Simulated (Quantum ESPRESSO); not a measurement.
# CaF2 (Fluorite): functionals and potentials for phonons, part 3 of 6

How much do the vibrations of CaF2 (Fluorite) move from one level of theory to another?

Quantum ESPRESSO 7.5; DFT LDA, scalar-relativistic, plane waves, PseudoDojo norm-conserving pseudopotentials.

So far, mean static dielectric tensor (ions relaxed, fixed cell): step 6 (zone-centre analysis) 7.25.

### 8. Relaxation, PBE, PseudoDojo NC

Each level has its own equilibrium cell, and frequencies belong to that cell.

The potential files change with the level, under the same file names as before.

This step: DFT PBE, scalar-relativistic, plane waves, PseudoDojo norm-conserving pseudopotentials (Quantum ESPRESSO 7.5).

relax.in

```
&CONTROL
  calculation   = 'vc-relax'
  prefix        = 'x'
  outdir        = './tmp'
  pseudo_dir    = './pseudo'
  tprnfor       = .true.
  tstress       = .true.
  forc_conv_thr = 2.0d-05
  etot_conv_thr = 1.0d-07
  nstep         = 40
/
&SYSTEM
  ibrav       = 2
  celldm(1)   = 10.05414028
  nat         = 3
  ntyp        = 2
  ecutwfc     = 101
  occupations = 'fixed'
  nbnd        = 14
/
&ELECTRONS
  conv_thr         = 1.0d-11
  mixing_beta      = 0.7
  electron_maxstep = 100
/
&IONS
/
&CELL
  press_conv_thr = 0.2
/
ATOMIC_SPECIES
 Ca     40.0780  Ca.upf
 F      18.9984  F.upf
ATOMIC_POSITIONS crystal
 Ca     0.000000000   0.000000000   0.000000000
 F      0.750000000   0.750000000   0.750000000
 F      0.250000000   0.250000000   0.250000000
K_POINTS automatic
 6 6 6 0 0 0
```

Started as:

```bash
> OMP_NUM_THREADS=1 mpirun -n 4 pw.x -nk 4 -in relax.in > relax.out
```

What it wrote:

```text
[banners, grids, parts of the stress and lines that vanish by symmetry left out]
[banner, memory and clock lines left out]
Program PWSCF v.7.5

[...]
kinetic-energy cutoff     =     101.0000  Ry
     charge density cutoff     =     404.0000  Ry
     scf convergence threshold =      1.0E-11
[...]
energy convergence thresh.=      1.0E-07
     force convergence thresh. =      2.0E-05
     press convergence thresh. =      2.0E-01
     Exchange-correlation= PBE
                           (   1   4   3   4   0   0   0)
[...]
48 Sym. Ops., with inversion, found
[...]
number of k points=    16
[...]
End of self-consistent calculation
[...]
highest occupied, lowest unoccupied level (ev):     4.1964   12.0172
!    total energy              =    -176.56310436 Ry
[...]
convergence has been achieved in  11 iterations
[...]
press convergence thresh. =      2.0E-01
     Exchange-correlation= PBE
                           (   1   4   3   4   0   0   0)
[...]
48 Sym. Ops., with inversion, found
[...]
number of k points=    16
[...]
c_bands:  1 eigenvalues not converged
     c_bands:  1 eigenvalues not converged
     c_bands:  1 eigenvalues not converged
[...]
End of self-consistent calculation
[...]
highest occupied, lowest unoccupied level (ev):     3.1787   10.3736
!    total energy              =    -176.57150014 Ry
[...]
convergence has been achieved in  16 iterations
[...]
atom    1 type  1   force =     0.00000000    0.00000000    0.00000000
     atom    2 type  2   force =     0.00000000    0.00000000    0.00000000
     atom    3 type  2   force =    -0.00000000    0.00000000   -0.00000000
     Total force =     0.000000     Total SCF correction =     0.000000
[...]
total   stress  (Ry/bohr**3)                   (kbar)     P=        0.03
[...]
XML data file, charge density, pseudopotentials, collected wavefunctions
```

Wall time 21 s (4 MPI ranks of Intel Xeon 6975P-C (Granite Rapids), shared host).

The steps of the relaxation:

| step | energy less that of the first step (eV) | largest force (eV/Å) | pressure (GPa) | volume (Å³) |
| --- | --- | --- | --- | --- |
| 1 | 0.0000 | 0.0000 | 9.95 | 37.65 |
| 2 | -0.0861 | 0.0000 | 4.49 | 39.59 |
| 3 | -0.1133 | 0.0000 | 0.64 | 41.35 |
| 4 | -0.1139 | 0.0000 | 0.05 | 41.65 |
| 5 | -0.1139 | 0.0000 | 0.00 | 41.68 |
| 6 | -0.1139 | 0.0000 | 0.00 | 41.68 |
| 7 | -0.1142 | 0.0000 | 0.00 | 41.68 |

| conventional cell, symmetrised | before | after | change |
| --- | --- | --- | --- |
| a (Å) | 5.320 | 5.504 | +3.4 % |
| b (Å) | 5.320 | 5.504 | +3.4 % |
| c (Å) | 5.320 | 5.504 | +3.4 % |
| volume (Å³/atom) | 12.55 | 13.89 | +10.7 % |

The relaxed structure:

```
Ca F
1.0
    -2.75187    0.00000    2.75187
     0.00000    2.75187    2.75187
    -2.75187    2.75187    0.00000
Ca F
1 2
Direct
  0.00000 0.00000 0.00000
  0.75000 0.75000 0.75000
  0.25000 0.25000 0.25000
```

Read from the output:

```yaml
volume_per_atom: 13.89 Å³
pressure: 0.003000 GPa
gap_on_the_k_mesh: 7.195 eV
```

The volume changes by +10.7 % from the cell with which this run began.

### 9. Self-consistent run for the response, PBE, PseudoDojo NC

scf.in

```
&CONTROL
  calculation = 'scf'
  prefix      = 'x'
  outdir      = './tmp'
  pseudo_dir  = './pseudo'
  tprnfor     = .true.
  tstress     = .true.
/
&SYSTEM
  ibrav       = 2
  celldm(1)   = 10.40056431
  nat         = 3
  ntyp        = 2
  ecutwfc     = 84.0
  occupations = 'fixed'
  nbnd        = 14
/
&ELECTRONS
  conv_thr         = 1.0d-12
  mixing_beta      = 0.7
  electron_maxstep = 100
/
ATOMIC_SPECIES
 Ca     40.0780  Ca.upf
 F      18.9984  F.upf
ATOMIC_POSITIONS crystal
 Ca     0.000000000   0.000000000   0.000000000
 F      0.750000000   0.750000000   0.750000000
 F      0.250000000   0.250000000   0.250000000
K_POINTS automatic
 8 8 8 0 0 0
```

Started as:

```bash
> OMP_NUM_THREADS=1 mpirun -n 4 pw.x -nk 4 -in scf.in > scf.out
```

What it wrote:

```text
[banners, grids, parts of the stress and lines that vanish by symmetry left out]
[banner, memory and clock lines left out]
Program PWSCF v.7.5

[...]
kinetic-energy cutoff     =      84.0000  Ry
     charge density cutoff     =     336.0000  Ry
     scf convergence threshold =      1.0E-12
[...]
Exchange-correlation= PBE
                           (   1   4   3   4   0   0   0)
[...]
48 Sym. Ops., with inversion, found
[...]
number of k points=    29
[...]
End of self-consistent calculation
[...]
highest occupied, lowest unoccupied level (ev):     3.1787   10.3736
!    total energy              =    -176.57145470 Ry
[...]
convergence has been achieved in  13 iterations
[...]
atom    1 type  1   force =     0.00000000    0.00000000    0.00000000
     atom    2 type  2   force =     0.00000000   -0.00000000    0.00000000
     atom    3 type  2   force =    -0.00000000    0.00000000   -0.00000000
     Total force =     0.000000     Total SCF correction =     0.000000
[...]
total   stress  (Ry/bohr**3)                   (kbar)     P=        0.01
[...]
XML data file, charge density, pseudopotentials, collected wavefunctions
```

The job ended after 7.9 s (4 MPI ranks).

Read from the output:

* pressure: 0.001 GPa

### 10. Zone-centre response, PBE, PseudoDojo NC

It starts from a fresh copy of the ground state of step 9.

ph.in

```
phonons
&INPUTPH
  prefix = 'x'
  outdir = './tmp'
  fildyn = 'g.dyn'
  tr2_ph = 1.0d-18
  epsil  = .true.
/
0.000000000000 0.000000000000 0.000000000000
```

Started as:

```bash
> OMP_NUM_THREADS=1 mpirun -n 4 ph.x -nk 4 -in ph.in > ph.out
```

What it wrote:

```text
[banners, grids, parts of the stress and lines that vanish by symmetry left out]
[banner, memory and clock lines left out]
Program PHONON v.7.5

[...]
Exchange-correlation= PBE
                           (   1   4   3   4   0   0   0)
[...]
kinetic-energy cut-off    =      84.0000  Ry
     charge density cut-off    =     336.0000  Ry
     convergence threshold     =      1.0E-18
[...]
Exchange-correlation= PBE
                           (   1   4   3   4   0   0   0)
[...]
q = (   0.0000000   0.0000000   0.0000000 )
     49 Sym.Ops. (with q -> -q+G )
     G cutoff =  920.6474  (  29363 G-vectors)     FFT grid: ( 45, 45, 45)
     number of k points=    29
[...]
Mode symmetry, O_h (m-3m)  point group:
[...]
Dielectric constant
[...]
End of electric fields calculation
          Dielectric constant in cartesian axis
          (       2.257602571      -0.000000000      -0.000000000 )
[...]
Effective charges Sum: Mean:        0.00048
[...]
Effective charges (d Force / dE) in cartesian axis with asr applied:
           atom    1  Ca    Mean Z*:        2.36506
[...]
atom    2  F     Mean Z*:       -1.18253
[...]
atom    3  F     Mean Z*:       -1.18253
[...]
q = (    0.000000000   0.000000000   0.000000000 )
[...]
freq (    1) =       0.147631 [THz] =       4.924431 [cm-1]
     freq (    2) =       0.147631 [THz] =       4.924431 [cm-1]
     freq (    3) =       0.147631 [THz] =       4.924431 [cm-1]
     freq (    4) =       6.877222 [THz] =     229.399446 [cm-1]
     freq (    5) =       6.877222 [THz] =     229.399446 [cm-1]
     freq (    6) =       6.877222 [THz] =     229.399446 [cm-1]
     freq (    7) =       9.190200 [THz] =     306.552067 [cm-1]
     freq (    8) =       9.190200 [THz] =     306.552067 [cm-1]
     freq (    9) =       9.190200 [THz] =     306.552067 [cm-1]
[...]
Mode symmetry, O_h (m-3m)  point group:
     freq (   1-   3) =          4.9  [cm-1]   --> T_1u G_15  G_4- I
     freq (   4-   6) =        229.4  [cm-1]   --> T_1u G_15  G_4- I
     freq (   7-   9) =        306.6  [cm-1]   --> T_2g G_25' G_5+ R
```

It took 2.3 min on 4 MPI ranks.

Read from the output:

| Quantity | Value |
| --- | --- |
| miss of the charge sum rule | 4.80e-4 e |
| largest acoustic frequency at the zone centre before the sum rule | 4.92 cm⁻¹ |
| highest optical zone-centre mode (no LO-TO term) | 306.6 cm⁻¹ |
| lowest optical zone-centre mode | 229.4 cm⁻¹ |
| mean high-frequency dielectric constant | 2.258 |
| largest Born charge in size (third of the trace) | 2.365 e |

Born charge (rows field, columns displacement), before the sum rule (e), principal values of the symmetric part by kind of site:

| atom | atoms with these values | low | middle | high | mean |
| --- | --- | --- | --- | --- | --- |
| Ca1 | 1 | 2.37 | 2.37 | 2.37 | 2.37 |
| F2 | 2 | -1.18 | -1.18 | -1.18 | -1.18 |

In full for F2:

```
-1.18  0.00  0.00
 0.00 -1.18  0.00
 0.00  0.00 -1.18
```

The acoustic modes at Γ come out as far as 4.9 cm⁻¹ from zero, where they should vanish, a small numerical error; the Born charges miss their sum rule by 4.8e-4 e, which is good.

### 11. Zone-centre analysis, PBE, PseudoDojo NC

dynmat.in

```
&INPUT
  fildyn = 'g.dyn'
  asr    = 'simple'
  fileig = 'dynmat.eig'
  lperm  = .true.
/
```

Started as:

```bash
> dynmat.x -in dynmat.in > dynmat.out
```

What it wrote:

```text
[banners, grids, parts of the stress and lines that vanish by symmetry left out]
[banner, memory and clock lines left out]
Program DYNMAT v.7.5

     Reading Dynamical Matrix from file g.dyn
     ...Force constants read
     ...epsilon and Z* read
     A direction for q was not specified:TO-LO splitting will be absent

     Polarizability (A^3 units)
     multiply by 0.704622 for Clausius-Mossotti correction
         4.171072   -0.000000   -0.000000
        -0.000000    4.171072    0.000000
[...]
IR activities are in (D/A)^2/amu units

# mode   [cm-1]    [THz]      IR
    1     -0.00   -0.0000    0.0000
    2     -0.00   -0.0000    0.0000
[...]
8    306.52    9.1893    0.0000
    9    306.52    9.1893    0.0000

Electronic dielectric permittivity tensor (relative, adimensional)
[...]
... with zone-center polar mode contributions
[...]
-0.000000    8.694287    0.000000
        -0.000000    0.000000    8.694287

[end of the log left out, with the tail of the file of modes that dynmat.x writes under the same name]
```

Run time: 0.66 s. Hardware: 1 thread.

Numbers from this step:

| Quantity | Value |
| --- | --- |
| highest optical zone-centre mode (no LO-TO term) | 306.5 cm⁻¹ |
| lowest optical zone-centre mode | 229.3 cm⁻¹ |
| mean static dielectric constant | 8.694 |

Unit eigenvectors of the mass-weighted matrix after the sum rule; no LO-TO term. Modes at Γ, with each element's share of the kinetic energy:

| mode | frequency (cm⁻¹) | symmetry | Ca % | F % |
| --- | --- | --- | --- | --- |
| 1 | 0.0 | acoustic | 51 | 49 |
| 2 | 0.0 | acoustic | 51 | 49 |
| 3 | 0.0 | acoustic | 51 | 49 |
| 4 | 229.4 | T1u | 49 | 51 |
| 5 | 229.4 | T1u | 49 | 51 |
| 6 | 229.4 | T1u | 49 | 51 |
| 7 | 306.5 | T2g | 0 | 100 |
| 8 | 306.5 | T2g | 0 | 100 |
| 9 | 306.5 | T2g | 0 | 100 |

Displacements in mode 4 (229.4 cm⁻¹), the largest set to 1:
```
Ca1  0.15  0.95  0.20
F2  -0.15 -1.00 -0.21
F3  -0.15 -1.00 -0.21
```

Displacements in mode 9 (306.5 cm⁻¹), the largest set to 1:
```
Ca1  0.00  0.00  0.00
F2  -0.03  0.16  1.00
F3   0.03 -0.16 -1.00
```

With PBE and PseudoDojo NC the highest optical mode lies at 307 cm⁻¹, -9.7 % from the first level, in a cell 10.7 % larger.

### 12. A frozen mode, PBE, PseudoDojo NC

The atoms are moved along one mode, by 0.015 Å at most in any Cartesian component, and the restoring forces give its frequency without the response code: a check of the response kernel of this functional.

frozen.in

```
&CONTROL
  calculation = 'scf'
  prefix      = 'x'
  outdir      = './tmp'
  pseudo_dir  = './pseudo'
  tprnfor     = .true.
/
&SYSTEM
  ibrav       = 2
  celldm(1)   = 10.40056431
  nat         = 3
  ntyp        = 2
  ecutwfc     = 84.0
  occupations = 'fixed'
  nbnd        = 14
/
&ELECTRONS
  conv_thr         = 1.0d-11
  mixing_beta      = 0.7
  electron_maxstep = 100
/
ATOMIC_SPECIES
 Ca     40.0780  Ca.upf
 F      18.9984  F.upf
ATOMIC_POSITIONS crystal
 Ca     0.000000000   0.000000000   0.000000000
 F      0.752363019   0.753087818   0.747786159
 F      0.247636981   0.246912182   0.252213841
K_POINTS automatic
 8 8 8 0 0 0
```

Started as:

```bash
> OMP_NUM_THREADS=1 mpirun -n 4 pw.x -nk 4 -in frozen.in > frozen.out
```

What it wrote:

```text
[banner, memory and clock lines left out]
Program PWSCF v.7.5

     G-vector sticks info

     bravais-lattice index     =            2
     lattice parameter (alat)  =      10.4006  a.u.
     unit-cell volume          =     281.2618 (a.u.)^3
     number of atoms/cell      =            3
     number of atomic types    =            2
     number of electrons       =        24.00
     number of Kohn-Sham states=           14
     kinetic-energy cutoff     =      84.0000  Ry
     charge density cutoff     =     336.0000  Ry
     scf convergence threshold =      1.0E-11
     mixing beta               =       0.7000
     number of iterations used =            8  plain     mixing
     Exchange-correlation= PBE
                           (   1   4   3   4   0   0   0)

     celldm(1)=  10.400564  celldm(2)=   0.000000  celldm(3)=   0.000000
     celldm(4)=   0.000000  celldm(5)=   0.000000  celldm(6)=   0.000000

     crystal axes: (cart. coord. in units of alat)
               a(1) = (  -0.500000   0.000000   0.500000 )
               a(2) = (   0.000000   0.500000   0.500000 )
               a(3) = (  -0.500000   0.500000   0.000000 )

     reciprocal axes: (cart. coord. in units 2 pi/alat)
               b(1) = ( -1.000000 -1.000000  1.000000 )
               b(2) = (  1.000000  1.000000  1.000000 )
               b(3) = ( -1.000000  1.000000 -1.000000 )

     PseudoPot. # 1 for Ca read from file:
     ./pseudo/Ca.upf
     Pseudo is Norm-conserving + core correction, Zval = 10.0
     Using radial grid of 1766 points,  6 beta functions with:
                l(1) =   0
                l(2) =   0
                l(3) =   1
                l(4) =   1
                l(5) =   2
                l(6) =   2

     PseudoPot. # 2 for F  read from file:
     ./pseudo/F.upf
     Pseudo is Norm-conserving + core correction, Zval =  7.0
     Using radial grid of  832 points,  5 beta functions with:
                l(1) =   0
                l(2) =   0
                l(3) =   1
                l(4) =   1
                l(5) =   2

     atomic species   valence    mass     pseudopotential
     Ca               10.00    40.07800     Ca( 1.00)
     F                 7.00    18.99840     F ( 1.00)

      2 Sym. Ops., with inversion, found

   Cartesian axes

     site n.     atom                  positions (alat units)
         1        Ca     tau(   1) = (   0.0000000   0.0000000   0.0000000  )
         2        F      tau(   2) = (  -0.7500746   0.7504370   0.7527254  )
         3        F      tau(   3) = (  -0.2499254   0.2495630   0.2472746  )

     number of k points=   260

     Number of k-points >= 100: set verbosity='high' to print them.

     Dense  grid:    29363 G-vectors     FFT dimensions: (  45,  45,  45)

     Initial potential from superposition of free atoms

     starting charge      23.9951, renormalised to      24.0000
     Starting wfcs are   13 randomized atomic wfcs +    1 random wfcs

     per-process dynamical memory:    77.4 Mb

     Self-consistent Calculation

     iteration #  1     ecut=    84.00 Ry     beta= 0.70
     Davidson diagonalization with overlap
     ethr =  1.00E-02,  avg # of iterations =  6.6

     total energy              =    -176.40243277 Ry
     estimated scf accuracy    <       0.34736726 Ry

     iteration #  2     ecut=    84.00 Ry     beta= 0.70
     Davidson diagonalization with overlap
     ethr =  1.45E-03,  avg # of iterations =  4.1

     total energy              =    -176.50478036 Ry
     estimated scf accuracy    <       0.31628400 Ry

     iteration #  3     ecut=    84.00 Ry     beta= 0.70
     Davidson diagonalization with overlap
     ethr =  1.32E-03,  avg # of iterations =  2.0

     total energy              =    -176.56809342 Ry
     estimated scf accuracy    <       0.00209720 Ry

     iteration #  4     ecut=    84.00 Ry     beta= 0.70
     Davidson diagonalization with overlap
     c_bands:  1 eigenvalues not converged
     c_bands:  1 eigenvalues not converged
     ethr =  8.74E-06,  avg # of iterations = 11.6

     total energy              =    -176.57153259 Ry
     estimated scf accuracy    <       0.00331425 Ry

     iteration #  5     ecut=    84.00 Ry     beta= 0.70
     Davidson diagonalization with overlap
     ethr =  8.74E-06,  avg # of iterations =  2.3

     total energy              =    -176.57115398 Ry
     estimated scf accuracy    <       0.00115690 Ry

     iteration #  6     ecut=    84.00 Ry     beta= 0.70
     Davidson diagonalization with overlap
     ethr =  4.82E-06,  avg # of iterations =  3.8

     total energy              =    -176.57131280 Ry
     estimated scf accuracy    <       0.00006018 Ry

     iteration #  7     ecut=    84.00 Ry     beta= 0.70
     Davidson diagonalization with overlap
     c_bands:  2 eigenvalues not converged
     c_bands:  1 eigenvalues not converged
     c_bands:  1 eigenvalues not converged
     ethr =  2.51E-07,  avg # of iterations =  6.8

     total energy              =    -176.57134288 Ry
     estimated scf accuracy    <       0.00000031 Ry

     iteration #  8     ecut=    84.00 Ry     beta= 0.70
     Davidson diagonalization with overlap
     c_bands:  1 eigenvalues not converged
     ethr =  1.29E-09,  avg # of iterations =  5.4

     total energy              =    -176.57134307 Ry
     estimated scf accuracy    <       0.00000057 Ry

     iteration #  9     ecut=    84.00 Ry     beta= 0.70
     Davidson diagonalization with overlap
     ethr =  1.29E-09,  avg # of iterations =  2.5

     total energy              =    -176.57134317 Ry
     estimated scf accuracy    <          5.8E-09 Ry

     iteration # 10     ecut=    84.00 Ry     beta= 0.70
     Davidson diagonalization with overlap
     ethr =  2.44E-11,  avg # of iterations =  4.3

     total energy              =    -176.57134318 Ry
     estimated scf accuracy    <          1.0E-10 Ry

     iteration # 11     ecut=    84.00 Ry     beta= 0.70
     Davidson diagonalization with overlap
     ethr =  4.25E-13,  avg # of iterations =  3.4

     End of self-consistent calculation

     Number of k-points >= 100: set verbosity='high' to print the bands.

     highest occupied, lowest unoccupied level (ev):     3.1801   10.3724

!    total energy              =    -176.57134318 Ry
     estimated scf accuracy    <          1.8E-12 Ry

     The total energy is the sum of the following terms:
     one-electron contribution =     -65.79006051 Ry
     hartree contribution      =      45.41088325 Ry
     xc contribution           =     -37.05481819 Ry
     ewald contribution        =    -119.13734773 Ry

     convergence has been achieved in  11 iterations

     Forces acting on atoms (cartesian axes, Ry/au):

     atom    1 type  1   force =     0.00000000    0.00000000    0.00000000
     atom    2 type  2   force =     0.00012098   -0.00061669   -0.00383433
     atom    3 type  2   force =    -0.00012098    0.00061669    0.00383433

     Total force =     0.005495     Total SCF correction =     0.000000

     XML data file, charge density, pseudopotentials, collected wavefunctions
```

It took 46 s on 4 MPI ranks.

Read from the output:

```
gap on the k-mesh              : 7.192 eV
frequency from the forces      : 306.7 cm⁻¹
frequency from linear response : 306.5 cm⁻¹
```

The forces give 306.7 cm⁻¹ against 306.5 cm⁻¹ from linear response after the sum rule.

(Part 3 of 6 ends here.)

[Host names and launcher messages were left out of these logs when they were recorded.]

[Logs are printed without paths, hosts, clocks, repeated set-up lines and the standing remarks that a program may print on its own settings, such as how far it seeks lower states.]

[Hosts, paths, dates, database ids (printed as entryN), source tags and the programs' standing remarks are cut or masked in the printed files.]
